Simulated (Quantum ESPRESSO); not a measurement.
# CaSe (Fm-3m): a volume series of phonon spectra, part 3 of 8

Which modes of CaSe drive its thermal expansion?

Measurements to reproduce:
- heat capacity C_P per formula unit 48.1 J/mol/K near room temperature (given in “High-Throughput Prediction of Finite-Temperature Properties using the Quasi-Harmonic Approximation”, 2016, arXiv:1603.06924)

Quantum ESPRESSO 7.5; DFT LDA, scalar-relativistic, plane waves, GBRV ultrasoft pseudopotentials.

So far. Step 2 (Probe on a coarse mesh): The start is under -3.1 GPa at this level and looks like an insulator or semiconductor on this mesh. Step 3 (Relaxation): After the last step pw.x solved the final cell once more on a basis chosen for it, which moves the energy without moving the atoms.

The database entry behind the starting cell differs from later determinations by our own check (0.1 to 0.3 % short, probably kX units), so it need not match the best structure at ambient conditions.

## Step 4: Self-consistent run

A tight ground state at this cell gives the energy of this member; its pressure is the stress at this cutoff, which can carry an offset from the finite basis.

scf.in

```
 &control
    calculation='scf',
    prefix='x',
    outdir='./tmp',
    pseudo_dir='./pseudo',
    tprnfor=.true.,
    tstress=.true.,
 /
 &system
    ibrav=0,
    nat=2,
    ntyp=2,
    ecutwfc=40.0,
    ecutrho=240.0,
    occupations='fixed',
    nbnd=10,
 /
 &electrons
    conv_thr=1.0d-12,
    mixing_beta=0.7,
    electron_maxstep=100,
 /
ATOMIC_SPECIES
 Ca     40.0780  Ca.upf
 Se     78.9710  Se.upf
CELL_PARAMETERS angstrom
     0.000000000    2.895646575    2.895646575
     2.895646575    0.000000000    2.895646575
     2.895646575    2.895646575    0.000000000
ATOMIC_POSITIONS crystal
 Ca     0.000000000   0.000000000   0.000000000
 Se     0.500000000   0.500000000   0.500000000
K_POINTS automatic
 8 8 8 0 0 0
```

Launch:

```console
$ OMP_NUM_THREADS=1 mpirun -n 8 pw.x -nk 8 -in scf.in > scf.out
```

Log:

```text
[banner, memory and clock lines left out]
Program PWSCF v.7.5

     Message from routine setup:
     using ibrav=0 with symmetry is DISCOURAGED, use correct ibrav instead

     G-vector sticks info

     bravais-lattice index     =            0
     lattice parameter (alat)  =       7.7385  a.u.
     unit-cell volume          =     327.6901 (a.u.)^3
     number of atoms/cell      =            2
     number of atomic types    =            2
     number of electrons       =        16.00
     number of Kohn-Sham states=           10
     kinetic-energy cutoff     =      40.0000  Ry
     charge density cutoff     =     240.0000  Ry
     scf convergence threshold =      1.0E-12
     mixing beta               =       0.7000
     number of iterations used =            8  plain     mixing
     Exchange-correlation= SLA  PZ   NOGX NOGC
                           (   1   1   0   0   0   0   0)

     celldm(1)=   7.738547  celldm(2)=   0.000000  celldm(3)=   0.000000
     celldm(4)=   0.000000  celldm(5)=   0.000000  celldm(6)=   0.000000

     crystal axes: (cart. coord. in units of alat)
               a(1) = (   0.000000   0.707107   0.707107 )
               a(2) = (   0.707107   0.000000   0.707107 )
               a(3) = (   0.707107   0.707107   0.000000 )

     reciprocal axes: (cart. coord. in units 2 pi/alat)
               b(1) = ( -0.707107  0.707107  0.707107 )
               b(2) = (  0.707107 -0.707107  0.707107 )
               b(3) = (  0.707107  0.707107 -0.707107 )

     PseudoPot. # 1 for Ca read from file:
     ./pseudo/Ca.upf
     Pseudo is Ultrasoft + core correction, Zval = 10.0
     Using radial grid of  845 points,  6 beta functions with:
                l(1) =   0
                l(2) =   0
                l(3) =   1
                l(4) =   1
                l(5) =   2
                l(6) =   2
     Q(r) pseudized with  8 coefficients,  rinner =    1.500   1.500   1.500
                                                       1.500   1.500

     PseudoPot. # 2 for Se read from file:
     ./pseudo/Se.upf
     Pseudo is Ultrasoft + core correction, Zval =  6.0
     Using radial grid of  877 points,  6 beta functions with:
                l(1) =   0
                l(2) =   0
                l(3) =   1
                l(4) =   1
                l(5) =   2
                l(6) =   2
     Q(r) pseudized with  8 coefficients,  rinner =    1.300   1.300   1.300
                                                       1.300   1.300

     atomic species   valence    mass     pseudopotential
     Ca               10.00    40.07800     Ca( 1.00)
     Se                6.00    78.97100     Se( 1.00)

     48 Sym. Ops., with inversion, found

   Cartesian axes

     site n.     atom                  positions (alat units)
         1        Ca     tau(   1) = (   0.0000000   0.0000000   0.0000000  )
         2        Se     tau(   2) = (   0.7071068   0.7071068   0.7071068  )

     number of k points=    29
                       cart. coord. in units 2pi/alat
        k(    1) = (   0.0000000   0.0000000   0.0000000), wk =   0.0039062
        k(    2) = (   0.0883883   0.0883883  -0.0883883), wk =   0.0312500
        k(    3) = (   0.1767767   0.1767767  -0.1767767), wk =   0.0312500
        k(    4) = (   0.2651650   0.2651650  -0.2651650), wk =   0.0312500
        k(    5) = (  -0.3535534  -0.3535534   0.3535534), wk =   0.0156250
        k(    6) = (   0.1767767   0.0000000   0.0000000), wk =   0.0234375
        k(    7) = (   0.2651650   0.0883883  -0.0883883), wk =   0.0937500
        k(    8) = (   0.3535534   0.1767767  -0.1767767), wk =   0.0937500
        k(    9) = (  -0.2651650  -0.4419417   0.4419417), wk =   0.0937500
        k(   10) = (  -0.1767767  -0.3535534   0.3535534), wk =   0.0937500
        k(   11) = (  -0.0883883  -0.2651650   0.2651650), wk =   0.0937500
        k(   12) = (   0.0000000  -0.1767767   0.1767767), wk =   0.0468750
        k(   13) = (   0.3535534   0.0000000   0.0000000), wk =   0.0234375
        k(   14) = (   0.4419417   0.0883883  -0.0883883), wk =   0.0937500
        k(   15) = (  -0.1767767  -0.5303301   0.5303301), wk =   0.0937500
        k(   16) = (  -0.0883883  -0.4419417   0.4419417), wk =   0.0937500
[...]
k(   22) = (   0.3535534   0.1767767   0.0000000), wk =   0.0937500
        k(   23) = (  -0.2651650  -0.4419417   0.6187184), wk =   0.1875000
        k(   24) = (  -0.1767767  -0.3535534   0.5303301), wk =   0.0937500
        k(   25) = (  -0.1767767  -0.5303301   0.7071068), wk =   0.0937500
        k(   26) = (  -0.0883883  -0.4419417   0.6187184), wk =   0.1875000
        k(   27) = (   0.0000000  -0.3535534   0.5303301), wk =   0.0937500
        k(   28) = (  -0.7071068   0.1767767  -0.0000000), wk =   0.0468750
        k(   29) = (  -0.7071068   0.3535534   0.0000000), wk =   0.0234375

     Dense  grid:    20539 G-vectors     FFT dimensions: (  40,  40,  40)

     Smooth grid:    11191 G-vectors     FFT dimensions: (  32,  32,  32)

     Initial potential from superposition of free atoms

     starting charge      15.9952, renormalised to      16.0000
     Starting wfcs are   14 randomized atomic wfcs

     per-process dynamical memory:    25.5 Mb

     Self-consistent Calculation

     iteration #  1     ecut=    40.00 Ry     beta= 0.70
     Davidson diagonalization with overlap
     ethr =  1.00E-02,  avg # of iterations =  2.1

     Threshold (ethr) on eigenvalues was too large:
     Diagonalizing with lowered threshold

     Davidson diagonalization with overlap
     ethr =  2.71E-04,  avg # of iterations =  2.4

     total energy              =    -118.39625172 Ry
     estimated scf accuracy    <       0.03937152 Ry

     iteration #  2     ecut=    40.00 Ry     beta= 0.70
     Davidson diagonalization with overlap
     ethr =  2.46E-04,  avg # of iterations =  2.5

     total energy              =    -118.40450374 Ry
     estimated scf accuracy    <       0.00811564 Ry

     iteration #  3     ecut=    40.00 Ry     beta= 0.70
     Davidson diagonalization with overlap
     ethr =  5.07E-05,  avg # of iterations =  3.3

     total energy              =    -118.40634995 Ry
     estimated scf accuracy    <       0.00024555 Ry

     iteration #  4     ecut=    40.00 Ry     beta= 0.70
     Davidson diagonalization with overlap
     ethr =  1.53E-06,  avg # of iterations =  6.6

     total energy              =    -118.40637971 Ry
     estimated scf accuracy    <       0.00003058 Ry

     iteration #  5     ecut=    40.00 Ry     beta= 0.70
     Davidson diagonalization with overlap
     ethr =  1.91E-07,  avg # of iterations =  4.0

     total energy              =    -118.40638924 Ry
     estimated scf accuracy    <       0.00000046 Ry

     iteration #  6     ecut=    40.00 Ry     beta= 0.70
     Davidson diagonalization with overlap
     ethr =  2.87E-09,  avg # of iterations =  8.2

     total energy              =    -118.40639135 Ry
     estimated scf accuracy    <       0.00000034 Ry

     iteration #  7     ecut=    40.00 Ry     beta= 0.70
     Davidson diagonalization with overlap
     ethr =  2.15E-09,  avg # of iterations =  2.0

     total energy              =    -118.40639138 Ry
     estimated scf accuracy    <       0.00000002 Ry

     iteration #  8     ecut=    40.00 Ry     beta= 0.70
     Davidson diagonalization with overlap
     ethr =  1.46E-10,  avg # of iterations =  5.2

     total energy              =    -118.40639140 Ry
     estimated scf accuracy    <          7.7E-09 Ry

     iteration #  9     ecut=    40.00 Ry     beta= 0.70
     Davidson diagonalization with overlap
     ethr =  4.84E-11,  avg # of iterations =  2.2

     total energy              =    -118.40639140 Ry
     estimated scf accuracy    <          1.9E-10 Ry

     iteration # 10     ecut=    40.00 Ry     beta= 0.70
     Davidson diagonalization with overlap
     ethr =  1.21E-12,  avg # of iterations =  8.3

     total energy              =    -118.40639140 Ry
     estimated scf accuracy    <          7.6E-11 Ry

     iteration # 11     ecut=    40.00 Ry     beta= 0.70
     Davidson diagonalization with overlap
     ethr =  4.78E-13,  avg # of iterations =  2.0

     total energy              =    -118.40639140 Ry
     estimated scf accuracy    <          5.1E-12 Ry

     iteration # 12     ecut=    40.00 Ry     beta= 0.70
     Davidson diagonalization with overlap
     ethr =  1.00E-13,  avg # of iterations =  3.9

     total energy              =    -118.40639140 Ry
     estimated scf accuracy    <          2.3E-12 Ry

     iteration # 13     ecut=    40.00 Ry     beta= 0.70
     Davidson diagonalization with overlap
     ethr =  1.00E-13,  avg # of iterations =  1.1

     End of self-consistent calculation

          k = 0.0000 0.0000 0.0000 (  1411 PWs)   bands (ev):

   -32.7404 -13.9867 -13.9867 -13.9867  -5.6538   6.4419   6.4419   6.4419
     9.8801   9.9600

          k = 0.0884 0.0884-0.0884 (  1411 PWs)   bands (ev):

   -32.7388 -14.0116 -13.9882 -13.9882  -5.5436   5.5951   6.1586   6.1586
     9.9325  10.1932

          k = 0.1768 0.1768-0.1768 (  1396 PWs)   bands (ev):

   -32.7352 -14.0705 -13.9919 -13.9919  -5.2635   4.2485   5.6311   5.6311
    10.0415  10.7578

          k = 0.2652 0.2652-0.2652 (  1410 PWs)   bands (ev):

   -32.7315 -14.1277 -13.9955 -13.9955  -4.9579   3.2302   5.2233   5.2233
    10.4506  11.5011

          k =-0.3536-0.3536 0.3536 (  1404 PWs)   bands (ev):

   -32.7300 -14.1510 -13.9970 -13.9970  -4.8216   2.8510   5.0760   5.0760
    10.9116  11.9382

          k = 0.1768 0.0000 0.0000 (  1411 PWs)   bands (ev):

   -32.7383 -14.0097 -13.9933 -13.9933  -5.5144   5.3382   6.1773   6.1773
     9.5909  10.3913

          k = 0.2652 0.0884-0.0884 (  1390 PWs)   bands (ev):

   -32.7354 -14.0519 -13.9996 -13.9962  -5.3106   4.4421   5.6899   5.8151
     9.5724  10.7645

          k = 0.3536 0.1768-0.1768 (  1397 PWs)   bands (ev):

   -32.7317 -14.1055 -14.0033 -14.0018  -5.0347   3.5637   5.1521   5.3882
     9.9569  11.4508

          k =-0.2652-0.4419 0.4419 (  1409 PWs)   bands (ev):

   -32.7295 -14.1374 -14.0090 -14.0022  -4.8495   3.0638   4.9014   5.1242
    10.6483  11.8925

          k =-0.1768-0.3536 0.3536 (  1407 PWs)   bands (ev):

   -32.7300 -14.1305 -14.0130 -13.9971  -4.8843   3.1589   4.9718   5.1120
    10.7807  11.5382

          k =-0.0884-0.2652 0.2652 (  1395 PWs)   bands (ev):

   -32.7329 -14.0897 -14.0106 -13.9909  -5.1139   3.8193   5.3326   5.3559
    10.3754  10.8262

          k = 0.0000-0.1768 0.1768 (  1392 PWs)   bands (ev):

   -32.7366 -14.0400 -14.0005 -13.9872  -5.3842   4.7848   5.7769   5.8624
    10.2160  10.3136

          k = 0.3536 0.0000 0.0000 (  1387 PWs)   bands (ev):

   -32.7335 -14.0563 -14.0095 -14.0095  -5.2318   4.1211   5.7653   5.7653
     8.8910  10.9809

          k = 0.4419 0.0884-0.0884 (  1398 PWs)   bands (ev):

   -32.7305 -14.0860 -14.0187 -14.0158  -5.0701   3.7580   5.2840   5.5157
     8.9915  11.4527

          k =-0.1768-0.5303 0.5303 (  1406 PWs)   bands (ev):

   -32.7283 -14.1077 -14.0343 -14.0148  -4.9152   3.5562   4.6711   5.2470
[...]
k =-0.0884-0.4419 0.4419 (  1404 PWs)   bands (ev):

   -32.7281 -14.1089 -14.0474 -14.0071  -4.8612   3.4868   4.4678   5.1058
[...]
k = 0.0000-0.3536 0.3536 (  1388 PWs)   bands (ev):

[...]
k = 0.5303-0.0000 0.0000 (  1395 PWs)   bands (ev):

[...]
k =-0.0884-0.6187 0.6187 (  1394 PWs)   bands (ev):

[...]
k = 0.0000-0.5303 0.5303 (  1408 PWs)   bands (ev):

[...]
k =-0.7071 0.0000 0.0000 (  1388 PWs)   bands (ev):

[...]
k = 0.3536 0.1768 0.0000 (  1395 PWs)   bands (ev):

   -32.7324 -14.0787 -14.0179 -13.9987  -5.1276   3.9054   5.3715   5.4165
     9.6675  11.1364

          k =-0.2652-0.4419 0.6187 (  1400 PWs)   bands (ev):

   -32.7295 -14.1071 -14.0299 -14.0054  -4.9363   3.5022   4.8489   5.1517
    10.1890  11.6715

          k =-0.1768-0.3536 0.5303 (  1408 PWs)   bands (ev):

   -32.7283 -14.1194 -14.0323 -14.0099  -4.8541   3.3490   4.6405   5.0531
    10.8416  11.1291

          k =-0.1768-0.5303 0.7071 (  1387 PWs)   bands (ev):

   -32.7283 -14.0941 -14.0354 -14.0225  -4.9746   3.7112   5.0566   5.1471
     9.2037  11.5409

          k =-0.0884-0.4419 0.6187 (  1402 PWs)   bands (ev):

   -32.7271 -14.0904 -14.0549 -14.0262  -4.8952   3.8558   4.4423   4.9841
     9.9471  11.5485

          k = 0.0000-0.3536 0.5303 (  1400 PWs)   bands (ev):

   -32.7276 -14.0922 -14.0588 -14.0167  -4.8783   3.7365   4.4082   4.9798
    10.8670  10.9207

          k =-0.7071 0.1768-0.0000 (  1400 PWs)   bands (ev):

   -32.7266 -14.0919 -14.0427 -14.0379  -4.9468   3.8685   4.9558   4.9770
     9.0382  11.5978

          k =-0.7071 0.3536 0.0000 (  1424 PWs)   bands (ev):

   -32.7266 -14.0673 -14.0673 -14.0432  -4.8872   4.2860   4.2860   4.5868
    10.7483  10.7483

     highest occupied, lowest unoccupied level (ev):     6.4419    8.1476

!    total energy              =    -118.40639140 Ry
     estimated scf accuracy    <          7.2E-14 Ry

     The total energy is the sum of the following terms:
     one-electron contribution =     -27.07538337 Ry
     hartree contribution      =      18.79691501 Ry
     xc contribution           =     -41.20320759 Ry
     ewald contribution        =     -68.92471545 Ry

     convergence has been achieved in  13 iterations

     Forces acting on atoms (cartesian axes, Ry/au):

     atom    1 type  1   force =     0.00000000    0.00000000   -0.00000000
     atom    2 type  2   force =     0.00000000    0.00000000   -0.00000000

     Total force =     0.000000     Total SCF correction =     0.000000

     Computing stress (Cartesian axis) and pressure

          total   stress  (Ry/bohr**3)                   (kbar)     P=       -0.05
  -0.00000032  -0.00000000  -0.00000000           -0.05       -0.00       -0.00
   0.00000000  -0.00000032  -0.00000000            0.00       -0.05       -0.00
  -0.00000000   0.00000000  -0.00000032           -0.00        0.00       -0.05

     XML data file, charge density, pseudopotentials, collected wavefunctions
```

Wall time 3 s (8 MPI ranks of Arm Neoverse V1, shared host).

On a basis chosen for the relaxed cell the pressure is -0.005 GPa, small enough for phonons.

(Continued in part 4 of 8.)

[Logs are printed without paths, hosts, clocks, repeated set-up lines and the standing remarks that a program may print on its own settings, such as how far it seeks lower states.]

[Hosts, paths, dates, database ids (printed as entryN), source tags and the programs' standing remarks are cut or masked in the printed files.]

[A step with changed settings may run another functional than the one named; its input shows which.]

[Of the runs on displaced cells, only some may be shown.]
